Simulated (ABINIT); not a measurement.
# Zero-point renormalisation of the gap of TlBr by perturbation theory

Wanted: Fan–Migdal and Debye–Waller terms at the band edges of TlBr, and their convergence with the wavevector mesh.

Calculated with ABINIT 10.8.3; DFT LDA, scalar-relativistic, plane waves, PseudoDojo norm-conserving pseudopotentials.

## 1. Starting point

The structure is cubic, space group Pm-3m (No. 221). The conventional cell has a = 3.980 Å, b = 3.980 Å, c = 3.980 Å, α = 90.00°, β = 90.00°, γ = 90.00°. Nearest to Tl lie 8 Br at 3.45 Å. Br has 8 Tl at 3.45 Å nearest. Farther neighbours and most contacts between anions are not listed.

## 2. Relaxation

Band edges move by tens of meV for each per cent of volume, so cell and ions are relaxed before anything is read from the bands.

relax.abi reads:

```
# relaxation
ionmov 2
optcell 2
ecutsm 0.5
dilatmx 1.08
ntime 40
tolmxf 2.0d-06
tolvrs 1.0d-14
prtwf 0
prtden 0
chksymtnons 0

# basis, mesh and filling
ecut 31.0
ngkpt 4 4 4
nshiftk 1
shiftk 0.0 0.0 0.0
istwfk *1
occopt 1
nband 10
nstep 100
diemac 9.0
prtebands 0
prtgsr 0

# cell and atoms
acell 7.521109976 7.521109976 7.521109976
rprim 
    1.0 0.0 0.0
    0.0 1.0 0.0
    0.0 0.0 1.0
ntypat 2
znucl 81 35
natom 2
typat 1 2
xred 
    0.0 0.0 0.0
    0.5 0.5 0.5
pp_dirpath "./pseudo"
pseudos "Tl.upf, Br.upf"
```

On the command line:

```bash
$ OMP_NUM_THREADS=1 mpirun -n 4 abinit relax.abi > relax.log
```

Numbers of over 12 decimals in the logs are rounded to 6 here.

The program printed:

```text
- input  file    -> relax.abi
- output file    -> relax.abo
- root for input  files -> relaxi
- root for output files -> relaxo

 Symmetries : space group Pm -3 m (#221); Bravais cP (primitive cubic)
================================================================================
 Values of the parameters that define the memory need of the present run
     intxc =       0    ionmov =       2      iscf =       7    lmnmax =       6
[...]
0.12500    0.18750    0.09375    0.01563
           xangst      0.0000000000E+00  0.0000000000E+00  0.0000000000E+00
[...]
xcart      0.0000000000E+00  0.0000000000E+00  0.0000000000E+00
                       3.6347626072E+00  3.6347626072E+00  3.6347626072E+00
             xred      0.0000000000E+00  0.0000000000E+00  0.0000000000E+00
                       5.0000000000E-01  5.0000000000E-01  5.0000000000E-01
            znucl       81.00000   35.00000

================================================================================
[key lines of the parts left out:]
pressure_GPa:   3.2170E-05
Total energy (etotal) [Ha]= -7.65119366234898E+01
```

Wall time 34 s (4 MPI ranks of Arm Neoverse V1, shared host); peak memory 0.09 GiB; 2.3 min of CPU time.

Relaxation path:

| step | energy less that of the first step (eV) | largest force (eV/Å) | volume (Å³) |
| --- | --- | --- | --- |
| 1 | 0.0000 | 0.0000 | 63.04 |
| 2 | -0.0080 | 0.0000 | 62.54 |
| 3 | -0.0531 | 0.0000 | 55.76 |
| 4 | -0.0557 | 0.0000 | 57.13 |
| 5 | -0.0557 | 0.0000 | 56.94 |
| 6 | -0.0557 | 0.0000 | 56.93 |

| conventional cell, symmetrised | before | after | change |
| --- | --- | --- | --- |
| a (Å) | 3.980 | 3.847 | -3.3 % |
| b (Å) | 3.980 | 3.847 | -3.3 % |
| c (Å) | 3.980 | 3.847 | -3.3 % |
| volume (Å³/atom) | 31.52 | 28.46 | -9.7 % |

Final coordinates:

```xyz
2
Lattice="3.8469 0.0000 0.0000 0.0000 3.8469 0.0000 0.0000 0.0000 3.8469" Properties=species:S:1:pos:R:3 pbc="T T T"
Tl    0.0000    0.0000    0.0000
Br    1.9234    1.9234    1.9234
```

Numbers from this step:

| Property | Result |
| --- | --- |
| free energy | -2081.9959 eV |
| volume per atom | 28.46 Å³ |
| pressure | 3.22e-5 GPa |

The cell shrank by 9.7 % in volume.

## 3. Ground state

The ground state, with its potential written out for the Sternheimer part of the self-energy.

gs.abi reads:

```
# ground state
tolvrs 1.0d-16
prtden 1
prtwf 1

# basis, mesh and filling
ecut 31.0
ngkpt 4 4 4
nshiftk 1
shiftk 0.0 0.0 0.0
istwfk *1
occopt 1
nband 10
nstep 100
diemac 9.0
prtebands 0
prtgsr 0

# cell and atoms
acell 7.269525214 7.269525214 7.269525214
rprim 
    1.0 0.0 0.0
    0.0 1.0 0.0
    0.0 0.0 1.0
ntypat 2
znucl 81 35
natom 2
typat 1 2
xred 
    0.0 0.0 0.0
    0.5 0.5 0.5
pp_dirpath "./pseudo"
pseudos "Tl.upf, Br.upf"

prtpot 1
```

On the command line:

```bash
$ OMP_NUM_THREADS=1 mpirun -n 4 abinit gs.abi > gs.log
```

The program printed:

```text
- input  file    -> gs.abi
- output file    -> gs.abo
- root for input  files -> gsi
- root for output files -> gso

 Symmetries : space group Pm -3 m (#221); Bravais cP (primitive cubic)
================================================================================
 Values of the parameters that define the memory need of the present run
     intxc =       0    ionmov =       0      iscf =       7    lmnmax =       6
     lnmax =       6     mgfft =      40  mpssoang =       3    mqgrid =    3001
[...]
0.12500    0.18750    0.09375    0.01563
           xangst      0.0000000000E+00  0.0000000000E+00  0.0000000000E+00
[...]
xcart      0.0000000000E+00  0.0000000000E+00  0.0000000000E+00
                       3.6347626070E+00  3.6347626070E+00  3.6347626070E+00
             xred      0.0000000000E+00  0.0000000000E+00  0.0000000000E+00
                       5.0000000000E-01  5.0000000000E-01  5.0000000000E-01
            znucl       81.00000   35.00000

================================================================================
[key lines of the parts left out:]
pressure_GPa:  -1.8086E-02
```

Wall time 7.5 s (4 MPI ranks); peak memory 0.08 GiB; 30 s of CPU time.

Numbers from this step:

```yaml
pressure: -0.01809 GPa
```

The run ends at a pressure of -0.02 GPa.

## 4. Linear response on the coarse mesh

Phonons and first-order potentials on the 4×4×4 mesh, with the field response for the long-range dipole terms.

dfpt.abi reads:

```
ndtset 11

# common to the responses
getwfk_filepath "gso_WFK"
nqpt 1
kptopt 3
rfphon 1
rfatpol 1 2
rfdir 1 1 1
tolvrs 1.0d-08
prtpot 1
prtwf 0
prepgkk 0

# d/dk
qpt1 0.0 0.0 0.0
kptopt1 2
rfphon1 0
rfelfd1 2
iscf1 -3
tolvrs1 0.0
tolwfr1 1.0d-18
prtwf1 1
prtpot1 0

# zone centre: displacements and field
qpt2 0.0 0.0 0.0
kptopt2 2
rfelfd2 3
getddk2 1

# the other wavevectors
qpt3 0.25 0.0 0.0
qpt4 0.5 0.0 0.0
qpt5 0.25 0.25 0.0
qpt6 0.5 0.25 0.0
qpt7 0.5 0.5 0.0
qpt8 0.25 0.25 0.25
qpt9 0.5 0.25 0.25
qpt10 0.5 0.5 0.25
qpt11 0.5 0.5 0.5
getwfq_filepath3 "gso_WFK"
getwfq_filepath4 "gso_WFK"
getwfq_filepath5 "gso_WFK"
getwfq_filepath6 "gso_WFK"
getwfq_filepath7 "gso_WFK"
getwfq_filepath8 "gso_WFK"
getwfq_filepath9 "gso_WFK"
getwfq_filepath10 "gso_WFK"
getwfq_filepath11 "gso_WFK"

# basis, mesh and filling
ecut 31.0
ngkpt 4 4 4
nshiftk 1
shiftk 0.0 0.0 0.0
istwfk *1
occopt 1
nband 10
nstep 100
diemac 9.0
prtebands 0
prtgsr 0

# cell and atoms
acell 7.269525214 7.269525214 7.269525214
rprim 
    1.0 0.0 0.0
    0.0 1.0 0.0
    0.0 0.0 1.0
ntypat 2
znucl 81 35
natom 2
typat 1 2
xred 
    0.0 0.0 0.0
    0.5 0.5 0.5
pp_dirpath "./pseudo"
pseudos "Tl.upf, Br.upf"
```

On the command line:

```bash
$ OMP_NUM_THREADS=1 mpirun -n 4 abinit dfpt.abi > dfpt.log
```

The program printed:

```text
- input  file    -> dfpt.abi
- output file    -> dfpt.abo
- root for input  files -> dfpti
- root for output files -> dfpto

 DATASET    1 : space group Pm -3 m (#221); Bravais cP (primitive cubic)
================================================================================
 Values of the parameters that define the memory need for DATASET  1 (RF).
     intxc =       0      iscf =      -3    lmnmax =       6     lnmax =       6
     mgfft =      40  mpssoang =       3    mqgrid =    3001     natom =       2
[...]
[...]
                       outvars : Printing only first  50 k-points.
           xangst      0.0000000000E+00  0.0000000000E+00  0.0000000000E+00
[...]
xcart      0.0000000000E+00  0.0000000000E+00  0.0000000000E+00
                       3.6347626070E+00  3.6347626070E+00  3.6347626070E+00
             xred      0.0000000000E+00  0.0000000000E+00  0.0000000000E+00
                       5.0000000000E-01  5.0000000000E-01  5.0000000000E-01
            znucl       81.00000   35.00000

================================================================================
```

The job ended after 8.1 min (4 MPI ranks; peak memory 0.11 GiB).

ε∞:

```
10.12  0.00  0.00
 0.00 10.12  0.00
 0.00  0.00 10.12
```

The ε∞ is isotropic, 10.12.

## 5. Bands for the sum, k-mesh 4×4×4

The sum over wavevectors needs wavefunctions at k + q, with a few empty bands.

nscf4_20.abi reads:

```
# bands on the mesh of the sum
iscf -2
getden_filepath "gso_DEN"
tolwfr 1.0d-16
nbdbuf 4
prtwf 1

# basis, mesh and filling
ecut 31.0
ngkpt 4 4 4
nshiftk 1
shiftk 0.0 0.0 0.0
istwfk *1
occopt 1
nband 24
nstep 100
diemac 9.0
prtebands 0
prtgsr 0

# cell and atoms
acell 7.269525214 7.269525214 7.269525214
rprim 
    1.0 0.0 0.0
    0.0 1.0 0.0
    0.0 0.0 1.0
ntypat 2
znucl 81 35
natom 2
typat 1 2
xred 
    0.0 0.0 0.0
    0.5 0.5 0.5
pp_dirpath "./pseudo"
pseudos "Tl.upf, Br.upf"
```

On the command line:

```bash
$ OMP_NUM_THREADS=1 mpirun -n 4 abinit nscf4_20.abi > nscf4_20.log
```

The program printed:

```text
- input  file    -> nscf4_20.abi
- output file    -> nscf4_20.abo
- root for input  files -> nscf4_20i
- root for output files -> nscf4_20o

 Symmetries : space group Pm -3 m (#221); Bravais cP (primitive cubic)
================================================================================
 Values of the parameters that define the memory need of the present run
     intxc =       0    ionmov =       0      iscf =      -2    lmnmax =       6
     lnmax =       6     mgfft =      40  mpssoang =       3    mqgrid =    3001
[...]
typat      1  2
              wtk        0.01563    0.09375    0.04688    0.18750    0.18750    0.04688
                         0.12500    0.18750    0.09375    0.01563
           xangst      0.0000000000E+00  0.0000000000E+00  0.0000000000E+00
[...]
xcart      0.0000000000E+00  0.0000000000E+00  0.0000000000E+00
                       3.6347626070E+00  3.6347626070E+00  3.6347626070E+00
             xred      0.0000000000E+00  0.0000000000E+00  0.0000000000E+00
                       5.0000000000E-01  5.0000000000E-01  5.0000000000E-01
            znucl       81.00000   35.00000

================================================================================
```

It took 8.3 s on 4 MPI ranks; peak memory 0.07 GiB; 33 s of CPU time.

Numbers from this step:

- gap on the mesh of this run: 1.379 eV

## 6. The electron–phonon self-energy, k-mesh 4×4×4, fine mesh 4×4×4

The Fan–Migdal and Debye–Waller terms at the band edges. High empty bands enter by the Sternheimer equation, and the divergence of polar coupling at the zone centre is integrated analytically.

eph_q4.abi reads:

```
# electron-phonon self-energy
optdriver 7
eph_task 4
getddb_filepath "merged_DDB"
getdvdb_filepath "merged_DVDB"
getwfk_filepath "nscf4_20o_WFK"
getpot_filepath "gso_POT"
ddb_ngqpt 4 4 4
eph_ngqpt_fine 4 4 4
eph_stern 1
eph_intmeth 1
zcut 0.01 eV
tmesh 0.0 100.0 9
gw_qprange 0
symsigma 1
eph_frohl_ntheta 12
nfreqsp 241
freqspmax 2.4 eV
prtphdos 0
mixprec 1
boxcutmin 1.1
tolwfr 1.0d-14

# basis, mesh and filling
ecut 31.0
ngkpt 4 4 4
nshiftk 1
shiftk 0.0 0.0 0.0
istwfk *1
occopt 1
nband 20
nstep 100
diemac 9.0
prtebands 0
prtgsr 0

# cell and atoms
acell 7.269525214 7.269525214 7.269525214
rprim 
    1.0 0.0 0.0
    0.0 1.0 0.0
    0.0 0.0 1.0
ntypat 2
znucl 81 35
natom 2
typat 1 2
xred 
    0.0 0.0 0.0
    0.5 0.5 0.5
pp_dirpath "./pseudo"
pseudos "Tl.upf, Br.upf"
```

mrgddb.in reads:

```
merged_DDB
merged
10
dfpto_DS2_DDB
dfpto_DS3_DDB
dfpto_DS4_DDB
dfpto_DS5_DDB
dfpto_DS6_DDB
dfpto_DS7_DDB
dfpto_DS8_DDB
dfpto_DS9_DDB
dfpto_DS10_DDB
dfpto_DS11_DDB
```

mrgdv.in reads:

```
merged_DVDB
merged
36
dfpto_DS2_POT1
dfpto_DS2_POT4
dfpto_DS3_POT1
dfpto_DS3_POT2
dfpto_DS3_POT4
dfpto_DS3_POT5
dfpto_DS4_POT1
dfpto_DS4_POT2
dfpto_DS4_POT4
dfpto_DS4_POT5
dfpto_DS5_POT1
dfpto_DS5_POT3
dfpto_DS5_POT4
dfpto_DS5_POT6
dfpto_DS6_POT1
dfpto_DS6_POT2
dfpto_DS6_POT3
dfpto_DS6_POT4
dfpto_DS6_POT5
dfpto_DS6_POT6
dfpto_DS7_POT1
dfpto_DS7_POT3
dfpto_DS7_POT4
dfpto_DS7_POT6
dfpto_DS8_POT1
dfpto_DS8_POT4
dfpto_DS9_POT1
dfpto_DS9_POT2
dfpto_DS9_POT4
dfpto_DS9_POT5
dfpto_DS10_POT1
dfpto_DS10_POT3
dfpto_DS10_POT4
dfpto_DS10_POT6
dfpto_DS11_POT1
dfpto_DS11_POT4
```

On the command line:

```bash
$ OMP_NUM_THREADS=1 mpirun -n 4 abinit eph_q4.abi > eph_q4.log
```

The program printed:

```text
- input  file    -> eph_q4.abi
- output file    -> eph_q4.abo
- root for input  files -> eph_q4i
- root for output files -> eph_q4o

 Symmetries : space group Pm -3 m (#221); Bravais cP (primitive cubic)
================================================================================
 Values of the parameters that define the memory need of the present run
     intxc =       0    ionmov =       0      iscf =       7    lmnmax =       6
     lnmax =       6     mgfft =      24  mpssoang =       3    mqgrid =    3001
[...]
tolwfr      1.00000000E-14
            tmesh      0.00000000E+00  1.00000000E+02  9.00000000E+00
            typat      1  2
           xangst      0.0000000000E+00  0.0000000000E+00  0.0000000000E+00
[...]
xcart      0.0000000000E+00  0.0000000000E+00  0.0000000000E+00
                       3.6347626070E+00  3.6347626070E+00  3.6347626070E+00
             xred      0.0000000000E+00  0.0000000000E+00  0.0000000000E+00
                       5.0000000000E-01  5.0000000000E-01  5.0000000000E-01
             zcut      3.67493222E-04 Hartree
            znucl       81.00000   35.00000

================================================================================
```

The job ended after 3.9 s (4 MPI ranks; peak memory 0.08 GiB).

Bands 1 to 10 are filled. Self energy, by row:

```
T (K)   k1  k2  k3  band  E_KS (eV)  E_QP (eV)  E_QP - E_KS (eV)  Re Sigma(E_KS) (eV)  Im Sigma(E_KS) (eV)      Z  Fan-Migdal (eV)  Debye-Waller (eV)
    0  0.5   0   0    10      3.121      3.219             0.098                  0.1                    0  0.981           -0.301              0.401
    0  0.5   0   0    11      4.501       4.41             -0.09               -0.091                    0  0.987           -0.214              0.123
  300  0.5   0   0    10      3.121      3.239             0.118                0.136               -0.001  0.868           -3.566              3.702
  300  0.5   0   0    11      4.501      4.468            -0.033               -0.037               -0.001  0.892           -1.036              0.999
  600  0.5   0   0    10      3.121      3.257             0.136                0.177               -0.003  0.768             -7.2              7.377
  600  0.5   0   0    11      4.501      4.517             0.017                0.021               -0.002  0.805           -1.969               1.99
```

Non-adiabatic Allen-Heine-Cardona theory, fixed cell. Table of shift of the fundamental gap, on the mass shell by temperature:

```
temperature (K)  shift of the fundamental gap, on the mass shell (meV)
              0                                                   -191
            100                                                   -184
            200                                                   -179
            300                                                   -173
            400                                                   -168
            500                                                   -162
            600                                                   -156
            700                                                   -151
            800                                                   -146
```

## 7. Self-energy, k-mesh 8×8×8, fine mesh 8×8×8

A denser mesh for the sum, with the potentials interpolated from the coarse one.

eph_q8.abi, as its differences from eph_q4.abi of step 6:

```diff
@@ -5,6 +5,6 @@
 getdvdb_filepath "merged_DVDB"
-getwfk_filepath "nscf4_20o_WFK"
+getwfk_filepath "nscf8_20o_WFK"
 getpot_filepath "gso_POT"
 ddb_ngqpt 4 4 4
-eph_ngqpt_fine 4 4 4
+eph_ngqpt_fine 8 8 8
 eph_stern 1
@@ -25,3 +25,3 @@
 ecut 31.0
-ngkpt 4 4 4
+ngkpt 8 8 8
 nshiftk 1
```

On the command line:

```bash
$ OMP_NUM_THREADS=1 mpirun -n 4 abinit eph_q8.abi > eph_q8.log
```

The program printed:

```text
- input  file    -> eph_q8.abi
- output file    -> eph_q8.abo
- root for input  files -> eph_q8i
- root for output files -> eph_q8o

 Symmetries : space group Pm -3 m (#221); Bravais cP (primitive cubic)
================================================================================
 Values of the parameters that define the memory need of the present run
     intxc =       0    ionmov =       0      iscf =       7    lmnmax =       6
     lnmax =       6     mgfft =      24  mpssoang =       3    mqgrid =    3001
[...]
tolwfr      1.00000000E-14
            tmesh      0.00000000E+00  1.00000000E+02  9.00000000E+00
            typat      1  2
           xangst      0.0000000000E+00  0.0000000000E+00  0.0000000000E+00
[...]
xcart      0.0000000000E+00  0.0000000000E+00  0.0000000000E+00
                       3.6347626070E+00  3.6347626070E+00  3.6347626070E+00
             xred      0.0000000000E+00  0.0000000000E+00  0.0000000000E+00
                       5.0000000000E-01  5.0000000000E-01  5.0000000000E-01
             zcut      3.67493222E-04 Hartree
            znucl       81.00000   35.00000

================================================================================
```

It took 8.8 s on 4 MPI ranks; peak memory 0.11 GiB.

Bands 1 to 10 are filled. Self energy, by row:

```csv
T (K),k1,k2,k3,band,E_KS (eV),E_QP (eV),E_QP - E_KS (eV),Re Sigma(E_KS) (eV),Im Sigma(E_KS) (eV),Z,Fan-Migdal (eV),Debye-Waller (eV)
0,0.5,0,0,10,3.121,3.175,0.054,0.055,0,0.976,-0.349,0.404
0,0.5,0,0,11,4.501,4.455,-0.046,-0.046,0,0.985,-0.17,0.123
300,0.5,0,0,10,3.121,3.207,0.086,0.101,-0.002,0.85,-3.671,3.771
300,0.5,0,0,11,4.501,4.488,-0.013,-0.014,-0.001,0.88,-1.041,1.026
600,0.5,0,0,10,3.121,3.235,0.113,0.153,-0.004,0.74,-7.362,7.515
600,0.5,0,0,11,4.501,4.515,0.015,0.019,-0.003,0.787,-2.025,2.043
```

Non-adiabatic Allen-Heine-Cardona theory, fixed cell. Table of shift of the fundamental gap, on the mass shell by temperature:

```csv
temperature (K),"shift of the fundamental gap, on the mass shell (meV)"
0,-101
100,-103
200,-108
300,-115
400,-121
500,-128
600,-134
700,-142
800,-149
```

On the mass shell the zero-point shift moves by +90 meV from the mesh before.

(Part 1 of 3 ends here.)

[Launcher and loader lines and one remark on files are left out of these logs.]

[Logs are printed without paths, hosts, clocks, repeated set-up lines and the standing remarks that a program may print on its own settings, such as how far it seeks lower states.]

[Hosts, paths, dates, database ids (printed as entryN), source tags and the programs' standing remarks are cut or masked in the printed files.]
